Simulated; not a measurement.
# Calculated records

**A ladder of settings on glassy 66SiO2-6Al2O3-14Na2O-14Li2O (mol %) (109 atoms)**

The cell holds 109 atoms: 23 Si, 4 Al, 10 Na, 10 Li and 62 O. Its edges and angles: a = 11.072 Å, b = 11.072 Å, c = 11.072 Å, α = 90.0°, β = 90.0°, γ = 90.0°. 109 atoms (23 Si, 4 Al, 10 Na, 10 Li, 62 O) placed at random at 2.41 g/cm^3, melted at 4000 K for 10 ps at fixed volume with the Morse and Coulomb pair potential with partial charges (Pedone, Malavasi, Menziani, Cormack and Segre, J. Phys. Chem. B 110, 11780 (2006)). Quenched from 4000 K to 300 K at 50 K/ps and fixed volume, held 10 ps at zero pressure, then minimised at fixed cell.

| Quantity | Value |
| --- | --- |
| method | Kohn-Sham DFT, PBE, PAW (set soft_2), plane waves (and 2 further levels or steps) |
| program | unnamed code |
| settings of one run | cutoff 420 eV, 1×1×1 k-mesh, Fermi-Dirac occupations, smearing width 0.05 eV |
| cost | 5 runs, 1.7 min in all on 4 threads of Intel Xeon Platinum 8488C (Sapphire Rapids), shared host (the runs of this entry) |
| notes | One k-point samples the zone, so gaps and level spacings can miss the band edges. The program’s warnings: xc potential rough in thin density. The highest filled and lowest empty levels differ by 2.46 eV (at Γ alone); a semilocal functional tends to put such gaps too low. In a disordered cell it changes from sample to sample, and tail or defect levels can set it. |
| free energy per atom | -632.8518 eV/atom |
| pressure | 6.16 GPa |
| r.m.s. force component | 0.8748 eV/Å |
| spacing of highest filled and lowest empty level | 2.457 eV |
| wall time of the 5 DFT runs | 1.7 min |

Tightening the reference moves its forces by 0.052 % with a cutoff of 500 eV, within the tolerance. No finished run tests a denser k-mesh on its own, so convergence there is open. Of the other numerical variants, cutoff 200 eV (28 %) lies over 1 %. Among the changes of functional, dispersion, potentials or spin set against this reference, functional r2SCAN (500 eV) moves the forces most, by 134 meV/Å r.m.s. (15 %).

[Hosts, paths, dates, database ids (printed as entryN), source tags and the programs' standing remarks are cut or masked in the printed files.]
